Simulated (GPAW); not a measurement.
A computed S K-edge spectrum of one site in a crystal of Na, S and Ti, with its zero at a photon energy of about 2456.8 eV (raw 2473.7 eV, less 16.8 eV of added terms; LDA puts this hole about 9 eV below PBE, itself good to a few eV). Method: GPAW, LDA, excited-electron core hole (neutral cell) in a small cell, dipole transitions, broadening that rises with energy.

Energy from the lowest empty level; intensity scaled to a mean of 1 over the first 20 eV:

```
E (eV)  intensity
 -2.00       0.00
 -1.25       0.00
 -0.50       0.09
  0.25       0.63
  1.00       0.72
  1.75       1.17
  2.50       1.01
  3.25       0.80
  4.00       0.89
  4.75       0.46
  5.50       0.81
  6.25       1.29
  7.00       1.64
  7.75       1.72
  8.50       1.80
  9.25       1.45
 10.00       1.08
 10.75       0.89
 11.50       0.78
 12.25       0.75
 13.00       0.82
 13.75       0.91
 14.50       0.94
 15.25       0.91
 16.00       0.87
 16.75       0.87
 17.50       0.90
 18.25       0.92
 19.00       0.93
 19.75       0.91
 20.50       0.86
 21.25       0.81
 22.00       0.77
 22.75       0.74
 23.50       0.72
 24.25       0.72
 25.00       0.73
 25.75       0.75
 26.50       0.77
 27.25       0.80
 28.00       0.81
 28.75       0.83
 29.50       0.85
 30.25       0.87
 31.00       0.92
 31.75       1.00
```

Q: What surroundings does the absorber have?

A K edge sees empty p states; the first features are S p mixed into the empty d states of the Ti neighbours, and the broad ones above probably into the cations' higher empty bands. It is atom 2 of NaTiS2 (R3m), with 3 Ti at 2.48 Å and 3 Na at 2.85 Å (distorted trigonal prismatic, site symmetry 3m). Its main maxima below 24 eV lie at 0.7 eV (0.76), 2.1 eV (1.35), 3.7 eV (1.03), 8.4 eV (1.81), 14.5 eV (0.94) and 19.0 eV (0.93). A near-edge spectrum doesn't fix the structure by itself; it is matched against candidates. The primitive cell holds an odd number of electrons, so a spin-paired run has to come out metallic; that is right for a metal, but some such compounds are magnetic or distorted insulators. The crystal has 2 inequivalent S sites and not all are shown here, while a measurement adds them all. The holes are only 6.1 Å apart, so the shape is probably not converged with cell size; no larger cell was run here. The mesh is coarse (0.31 Å⁻¹ between points), so small maxima may be mesh ripples. The structure is a computed Materials Project entry and may be a hypothetical form.

Measured cost of the runs behind these results (GPAW, LDA, NaTiS2, cutoff 500 eV), all on 4 MPI ranks of AMD EPYC 7R13 (Zen 3), shared host:

| run | atoms | k-mesh | spectrum's k-mesh | empty bands | core hole | wall time |
| --- | --- | --- | --- | --- | --- | --- |
| SCF | 4 | 8×8×8 | – | – | – | 2.1 min |
| core-level spectrum | 12 | 3×3×3 | 4×4×3 | 147 | XCH | 3.4 min |

[Banner, clock and machine lines of the logs are left out without a mark of their own.]

[Logs are printed without paths, hosts, clocks, repeated set-up lines and the standing remarks that a program may print on its own settings, such as how far it seeks lower states.]

[Hosts, paths, dates, database ids (printed as entryN), source tags and the programs' standing remarks are cut or masked in the printed files.]

[Lists of maxima count a maximum above −3 eV only where it reaches 4 % of the highest in the window and stands out from its surroundings by 2 % of it (1.5 % where it reaches 55 %); shoulders and weaker maxima are passed over, and of the rest the first, up to two pre-edge ones and the few strongest are named.]
